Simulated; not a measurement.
**MnH2O2 (model structure): what the settings do to the optical spectrum**

How far do the settings move the optical read-outs of MnH2O2 (model structure)? The structure is a model built here, which may or may not match a known phase.

Program: an electronic-structure code. Level of theory: DFT, PBE+U, plane-wave PAW, default files, scalar-relativistic, independent-particle optical response without local fields. Results are calculated unless marked as measured.

### Step 1. The starting structure

The cell holds 5 atoms: 1 Mn, 2 O and 2 H. Its edges and angles: a = 3.164 Å, b = 3.164 Å, c = 31.699 Å, α = 90.0°, β = 90.0°, γ = 59.8°. All Mg replaced by Mn in a single layer of MgH2O2. Vacuum lies along c. The height across the vacuum is the one that the program set for its solve, not the one typed.

Structure file:

```cif
data_structure
_symmetry_space_group_name_H-M 'P 1'
_symmetry_Int_Tables_number 1
_cell_length_a 3.1637
_cell_length_b 3.1637
_cell_length_c 31.6994
_cell_angle_alpha 90.000
_cell_angle_beta 90.000
_cell_angle_gamma 59.781
_cell_volume 274.16
loop_
_atom_site_label
_atom_site_type_symbol
_atom_site_fract_x
_atom_site_fract_y
_atom_site_fract_z
_atom_site_occupancy
Mn1 Mn 0.32734 0.33081 0.31501 1
O2 O 0.00000 0.00000 0.34793 1
O3 O 0.65815 0.65815 0.28208 1
H4 H 0.91421 0.07617 0.37731 1
H5 H 0.58199 0.74394 0.25271 1
```

### Step 2. Relaxation

The structure was built or cut out here, so it is relaxed before any spectrum is computed.

This step: DFT, PBE+U, plane-wave PAW, default files, scalar-relativistic, relaxation.

File input.yaml:

```yaml
crystal:
  lattice:
    - [3.16369879, 0.0, 0.0]
    - [1.59233085, 2.73376525, 0.0]
    - [0.0, 0.0, 19.97103023]
  atoms:
    - { symbol: Mn, position: [0.32734111, 0.33081311, 0.5], spin: 4.0 }
    - { symbol: O, position: [0.0, 0.0, 0.55225591] }
    - { symbol: O, position: [0.65815421, 0.65815421, 0.44774409] }
    - { symbol: H, position: [0.91421383, 0.07616783, 0.59888556] }
    - { symbol: H, position: [0.58198638, 0.74394038, 0.40111444] }
  periodic: [true, true, false]
magnetization:
  spin_polarized: true
kpoints:
  mp_grid: { grid: [10, 10, 1] }
scf:
  occupations: { method: fermi_dirac, width: 0.05 }
hamiltonian:
  xc: pbe
  pseudopotentials: { kind: paw }
  hubbard: [{ species: Mn, l: d, u_eff: 3.9 }]
output:
  forces: true
  stress: true
relax:
  f_tol: 0.02
  max_steps: 50
  cell: {}
```

Launch:

```sh
> dft run input.yaml --threads 4 --pin off --max-ram 8192MiB --backend cpu --events-out ev --progress --plain --runs-dir out
```

Numbers of over 12 decimals in the logs are rounded to 6 here.

Log:

```text
[...]
cell:  # Å, volume = 315.5303 Å³
    - [3.390500, -0.00602453, 0]
    - [1.701277, 2.932777, 0]
    - [0, 0, 31.699386]
  atoms:
    - { symbol: Mn, position: [0.296345, 0.361809, 0.315007] }
    - { symbol: O, position: [-0.036966, 0.028498, 0.348706] }
    - { symbol: O, position: [0.629656, 0.695120, 0.281307] }
    - { symbol: H, position: [0.962976, 0.028470, 0.379203] }
    - { symbol: H, position: [0.629684, 0.695178, 0.250810] }
[key lines of the parts left out:]
SCF converged after 9 iterations
Magnetization: 5.0000 μB (17.0000 up, 12.0000 down)
Free energy (F): -5065.388602 eV
Fermi energy:    -2.339886 eV
P = ½ c Tr σ = 0.0241 N/m
```

It took 72 s on 4 threads of Intel Xeon Platinum 8488C (Sapphire Rapids), shared host; peak memory 0.99 GiB.

With the open boundary the program solves in a cell lengthened to 31.7 Å along the normal; volumes below are of that cell.

Relaxation path:

```csv
step,energy less that of the first step (eV),largest force component (eV/Å),volume (Å³)
1,0.0000,1.3161,274.16
2,-0.2905,0.4827,289.49
3,-0.3648,0.2527,306.22
4,-0.3440,1.1849,307.75
5,-0.3698,0.0766,306.93
6,-0.3753,0.0069,308.62
7*,-0.4270,0.0148,308.62
8,-0.4283,0.0966,313.98
9,-0.4276,0.0016,315.53
10*,-0.4332,0.0003,315.53
10*,-0.4332,0.0003,315.53
```

Relaxation steps marked * repeat the geometry before them on a plane-wave basis chosen anew for their cell, so energy and pressure can jump there. Relaxation step 4 was tried and not accepted.

The run keeps the 2 symmetry operations that it works with, so distortions that break them were not tested.

```csv
cell as run,before,after,change
a (Å),3.164,3.391,+7.2 %
b (Å),3.164,3.391,+7.2 %
γ (°),59.78,59.98,+0.3 %
```

The atoms that moved most (Å, along periodic axes as changes of fractional coordinates times the final cell, across vacuum about the mean position):

```csv
atom,dx,dy,dz,length
H5,0.079,-0.143,-0.060,0.174
H4,0.084,-0.140,0.060,0.174
O2,-0.077,0.084,0.025,0.116
O3,-0.034,0.109,-0.025,0.116
Mn1,-0.052,0.091,0.000,0.105
```

The relaxation ends with a largest force component of 3.4e-4 eV/Å.

### Step 3. Spectrum

The spectrum is a sum over vertical transitions between filled and empty bands at the fixed density, so many empty bands are needed.

This step: DFT, PBE+U, plane-wave PAW, default files, scalar-relativistic, independent-particle optical response without local fields.

File input.yaml:

```yaml
crystal:
  lattice:
    - [3.3904999965, -0.0060245319, 0.0]
    - [1.7012770313, 2.9327773498, 0.0]
    - [0.0, 0.0, 19.07]
  atoms:
    - { symbol: Mn, position: [0.2963448491, 0.3618093629, 0.5], spin: 4.0 }
    - { symbol: O, position: [-0.0369655249, 0.0284981988, 0.5560172469] }
    - { symbol: O, position: [0.6296560132, 0.6951197369, 0.4439827531] }
    - { symbol: H, position: [0.9629762406, 0.02847026, 0.6067116715] }
    - { symbol: H, position: [0.629683952, 0.6951779714, 0.3932883285] }
magnetization:
  spin_polarized: true
kpoints:
  mp_grid: { grid: [9, 9, 1] }
scf:
  occupations: { method: gaussian, width: 0.02 }
hamiltonian:
  xc: pbe
  pseudopotentials: { kind: paw }
  hubbard: [{ species: Mn, l: d, u_eff: 3.9 }]
output:
  optics:
    e_range: [0, 12]
    de: 0.05
    sigma: 0.1
    nscf_kmesh: { grid: [12, 12, 1] }
    bands: { spectra_wanted_up_to: 12 }
```

Log:

```text
[...]
Crystal: 5 atoms, lattice volume = 189.820 Å³
Basis set: ecut = 420 eV, 3723 PW (Γ)
Bands: 22, of which v1, the nominal top of the filled ones, is band 15 counted from 1 (14 counted from 0)
[...]
k-points: 25 of 81 (time reversal used)
[...]
SCF 1 converged in 15 iterations: F = -5065.388558 eV  dr2 = 8.08e-13
[...]
SCF converged after 15 iterations
Magnetization: 5.0000 μB (17.0000 up, 12.0000 down)
[...]
Free energy (F): -5065.388558 eV
[...]
Fermi energy:    -0.228147 eV
[...]
(head of the table of spectra)
# eps_inf(xx yy zz) = 1.585595 1.585574 1.533866
# eps_inf_bands = all
# eps_inf_summed_bands(xx yy zz) = 1.524924 1.524904 1.484404
# eps_inf_completed(xx yy zz) = 1.585595 1.585574 1.533866
# k_sum = mesh_cells
# eps2_relative_error = 0.0013
# eps_inf_relative_error = 0.0055
# f_sum_n_eff(xx yy zz) = 10.072838 10.072691 12.178541 of n_electrons = 29.000000
# f_sum_n_eff_momentum_only(xx yy zz) = 7.823698 7.824478 9.849816
# n_bands = 48
# n_bands_set_by = photon_energy
# valid_up_to_ev = 16.757953
# evaluated_top_ev = 101.400000
# all_electron_strengths = true
# band_completion = completed
# lanczos_steps = 9
# wanted_up_to_ev = 12.000000
# change_inside_cells = 0.0008 (estimated)
```

It took 36 s on 4 threads; peak memory 1.7 GiB.

This step gave:

```
magnetization                                         : 5.000 μB
absolute magnetization                                : 5.000 μB
site moments                                          : 4.314, 0.02409, 0.02409, 0.003072, 0.003072 μB
static polarisability along x                         : 0.8887 Å
onset (0.5 % absorbance, or the direct gap if higher) : 3.488 eV
least direct gap on the mesh                          : 1.538 eV
bands summed                                          : 48
spectra valid up to                                   : 16.76 eV
program's estimate of the k-sum error in Im epsilon   : 0.13 %
electrons in the f-sum                                : 10.07
```

The absorbance of the free sheet, E ∥ x or y has structure finer than the step of the table below, so its rows give means over 0.5 eV, whole bins alone (the curve runs from 0 to 12 eV). Peaks (eV: height): 8.25: 5.65, 8.70: 6.00, 9.95: 3.93.

Table of absorbance of the free sheet, E ∥ x or y by photon energy; means over each step:

photon energy (eV), absorbance of the free sheet, E ∥ x or y (%) and a bar:
```
      1.0       0.00 
      1.5       0.01 
      2.0       0.13 #
      2.5       0.42 ##
      3.0       0.34 ##
      3.5       0.74 ####
      4.0       1.45 ########
      4.5       1.15 ######
      5.0       1.06 ######
      5.5       1.40 ########
      6.0       1.48 ########
      6.5       2.59 ##############
      7.0       3.73 #####################
      7.5       4.18 #######################
      8.0       5.17 ############################
      8.5       4.96 ###########################
      9.0       5.46 ##############################
      9.5       3.56 ####################
     10.0       3.58 ####################
     10.5       3.41 ###################
     11.0       4.81 ##########################
     11.5       5.43 ##############################
```

### Step 4. Sum at the mesh points, 12×12×1

How good is the plain sum over mesh points?

Edit input.yaml of step 3 so:

```diff
@@ -27,2 +27,3 @@
     nscf_kmesh: { grid: [12, 12, 1] }
+    kdotp_interpolation: "off"
     bands: { spectra_wanted_up_to: 12 }
```

Log:

```text
[...]
Crystal: 5 atoms, lattice volume = 189.820 Å³
Basis set: ecut = 420 eV, 3723 PW (Γ)
Bands: 22, of which v1, the nominal top of the filled ones, is band 15 counted from 1 (14 counted from 0)
[...]
k-points: 25 of 81 (time reversal used)
[...]
SCF 1 converged in 15 iterations: F = -5065.388558 eV  dr2 = 8.08e-13
[...]
SCF converged after 15 iterations
Magnetization: 5.0000 μB (17.0000 up, 12.0000 down)
[...]
Free energy (F): -5065.388558 eV
[...]
Fermi energy:    -0.228147 eV
[...]
(head of the table of spectra)
# eps_inf(xx yy zz) = 1.585626 1.585583 1.533762
# eps_inf_bands = all
# eps_inf_summed_bands(xx yy zz) = 1.524904 1.524861 1.484280
# eps_inf_completed(xx yy zz) = 1.585626 1.585583 1.533762
# k_sum = mesh_points (output.optics.kdotp_interpolation: off)
# eps_inf_relative_error = 0.0022
# f_sum_n_eff(xx yy zz) = 10.073176 10.073210 12.173429 of n_electrons = 29.000000
# f_sum_n_eff_momentum_only(xx yy zz) = 7.824437 7.824443 9.841831
# n_bands = 48
# n_bands_set_by = photon_energy
# valid_up_to_ev = 16.757953
# evaluated_top_ev = 101.250000
# all_electron_strengths = true
# band_completion = completed
# lanczos_steps = 8
# wanted_up_to_ev = 12.000000
```

The job ended after 21 s (4 threads; peak memory 1.3 GiB).

The sum runs over mesh points 0.18 Å⁻¹ apart with no interpolation, so peaks are partly noise of the mesh and static values carry its error.

The absorbance of the free sheet has structure finer than the step of the table below, so its rows give means over 0.5 eV, whole bins alone (the curve runs from 0 to 12 eV). Peaks (eV: height): base run 8.25: 5.65, 8.70: 6.00, 9.95: 3.93; sum at the mesh points, 12×12×1 6.80: 3.82, 8.00: 6.29, 8.95: 6.18, 9.75: 4.96, 10.80: 5.11, 11.20: 5.86, 11.65: 6.71.

The runs together. Absorbance of the free sheet against photon energy; means over each step:

```csv
photon energy (eV),base run (%),"sum at the mesh points, 12×12×1 (%)"
1.0,0,0
1.5,0.0119,0.0141
2.0,0.130,0.105
2.5,0.419,0.427
3.0,0.342,0.359
3.5,0.738,0.713
4.0,1.45,1.45
4.5,1.15,1.21
5.0,1.06,0.966
5.5,1.40,1.46
6.0,1.48,1.49
6.5,2.59,2.67
7.0,3.73,3.68
7.5,4.18,4.03
8.0,5.17,5.34
8.5,4.96,4.90
9.0,5.46,5.60
9.5,3.56,3.37
10.0,3.58,3.46
10.5,3.41,3.54
11.0,4.81,4.77
11.5,5.43,5.63
```

The static polarisability stays at 0.889 Å and the least direct gap stays at 1.54 eV, in 57 % of the base run's time.

### Step 5. Functional PBEsol

The cell stays as it is, so only the potential changes with the functional.

This step: DFT, PBEsol+U, plane-wave PAW, default files, scalar-relativistic, independent-particle optical response without local fields.

Edit input.yaml of step 4 so:

```diff
@@ -18,3 +18,3 @@
 hamiltonian:
-  xc: pbe
+  xc: pbesol
   pseudopotentials: { kind: paw }
@@ -27,3 +27,2 @@
     nscf_kmesh: { grid: [12, 12, 1] }
-    kdotp_interpolation: "off"
     bands: { spectra_wanted_up_to: 12 }
```

Log:

```text
[...]
Crystal: 5 atoms, lattice volume = 189.820 Å³
Basis set: ecut = 420 eV, 3723 PW (Γ)
Bands: 22, of which v1, the nominal top of the filled ones, is band 15 counted from 1 (14 counted from 0)
[...]
k-points: 25 of 81 (time reversal used)
[...]
SCF 1 converged in 15 iterations: F = -5021.312452 eV  dr2 = 5.62e-13
[...]
SCF converged after 15 iterations
Magnetization: 5.0000 μB (17.0000 up, 12.0000 down)
[...]
Free energy (F): -5021.312452 eV
[...]
Fermi energy:    -0.219258 eV
[...]
(head of the table of spectra)
# eps_inf(xx yy zz) = 1.601187 1.601163 1.536406
# eps_inf_bands = all
# eps_inf_summed_bands(xx yy zz) = 1.540825 1.540802 1.487242
# eps_inf_completed(xx yy zz) = 1.601187 1.601163 1.536406
# k_sum = mesh_cells
# eps2_relative_error = 0.0014
# eps_inf_relative_error = 0.0054
# f_sum_n_eff(xx yy zz) = 10.169071 10.168846 12.252187 of n_electrons = 29.000000
# f_sum_n_eff_momentum_only(xx yy zz) = 7.928899 7.929624 9.915918
# n_bands = 48
# n_bands_set_by = photon_energy
# valid_up_to_ev = 16.738218
# evaluated_top_ev = 101.100000
# all_electron_strengths = true
# band_completion = completed
# lanczos_steps = 9
# wanted_up_to_ev = 12.000000
# change_inside_cells = 0.0008 (estimated)
```

The job ended after 37 s (4 threads; peak memory 1.7 GiB; 2.4 min of CPU time).

This step gave:

| Item | Value |
| --- | --- |
| site moments | 4.303, 0.02217, 0.02217, 0.002888, 0.002888 μB |
| static polarisability along x | 0.9123 Å |
| onset (0.5 % absorbance, or the direct gap if higher) | 3.518 eV |
| strongest absorbance peak | 11.79 eV |
| peak absorbance | 6.971 % |
| least direct gap on the mesh | 1.546 eV |
| spectra valid up to | 16.74 eV |
| program's estimate of the k-sum error in Im epsilon | 0.14 % |
| electrons in the f-sum | 10.17 |

The absorbance of the free sheet has structure finer than the step of the table below, so its rows give means over 0.5 eV, whole bins alone (the curve runs from 0 to 12 eV). Peaks (eV: height): base run 8.25: 5.65, 8.70: 6.00, 9.95: 3.93; functional PBEsol 8.20: 5.79, 8.70: 6.02, 11.80: 6.97.

The runs together. The absorbance of the free sheet by photon energy; means over each step:

```csv
photon energy (eV),base run (%),functional PBEsol (%)
1.0,0,0
1.5,0.0119,0.0113
2.0,0.130,0.106
2.5,0.419,0.445
3.0,0.342,0.373
3.5,0.738,0.681
4.0,1.45,1.61
4.5,1.15,1.28
5.0,1.06,1.13
5.5,1.40,1.56
6.0,1.48,1.63
6.5,2.59,2.77
7.0,3.73,3.78
7.5,4.18,4.32
8.0,5.17,5.30
8.5,4.96,5.03
9.0,5.46,5.52
9.5,3.56,3.66
10.0,3.58,3.65
10.5,3.41,3.60
11.0,4.81,4.97
11.5,5.43,5.67
```

The static polarisability goes from 0.889 to 0.912 Å, the least direct gap goes from 1.54 to 1.55 eV and the onset goes from 3.49 to 3.52 eV, at about the same cost.

### Step 6. Cost and result

Times are for 4 threads of Intel Xeon Platinum 8488C (Sapphire Rapids), shared host. The series side by side:

```csv
no.,run,static polarisability along x (Å),least direct gap on the mesh (eV),time,memory (GiB)
1,spectrum,0.8887,1.538,36 s,1.7
2,"sum at the mesh points, 12×12×1 (k not converged)",0.8887,1.538,21 s,1.3
3,functional PBEsol,0.9123,1.546,37 s,1.7
```

### Step 7. Summary of results

```yaml
static_polarisability_along_x: 0.889 Å
onset_0p5_absorbance_or_the_direct_gap_if_higher: 3.49 eV
```

**Reading.** The static polarisability moves most in “functional PBEsol” (+3 %). It changes by under 1 % in “sum at the mesh points, 12×12×1”. The absorbance passes 0.5 % only at 3.49 eV, 1.95 eV above the least direct gap: the lowest transitions are weak or forbidden for this polarisation, or few states take part. Across the runs of step 6 the static polarisability along x runs from 0.889 Å (spectrum) to 0.912 Å (functional PBEsol), while the wall time spans a factor of 1.8. Excitons and phonon-assisted transitions are missing, and so are local fields. In the base run ε includes the program's bounded estimate of what the bands above those summed add. The magnetic state comes from one start and need not be the lowest. In the base run the cell is 19.1 Å high, and the in-plane polarisability is (ε − 1) times that height over 4π; a run in another cell uses its own height.

[Logs are printed without paths, hosts, clocks, repeated set-up lines and the standing remarks that a program may print on its own settings, such as how far it seeks lower states.]

[Hosts, paths, dates, database ids (printed as entryN), source tags and the programs' standing remarks are cut or masked in the printed files.]
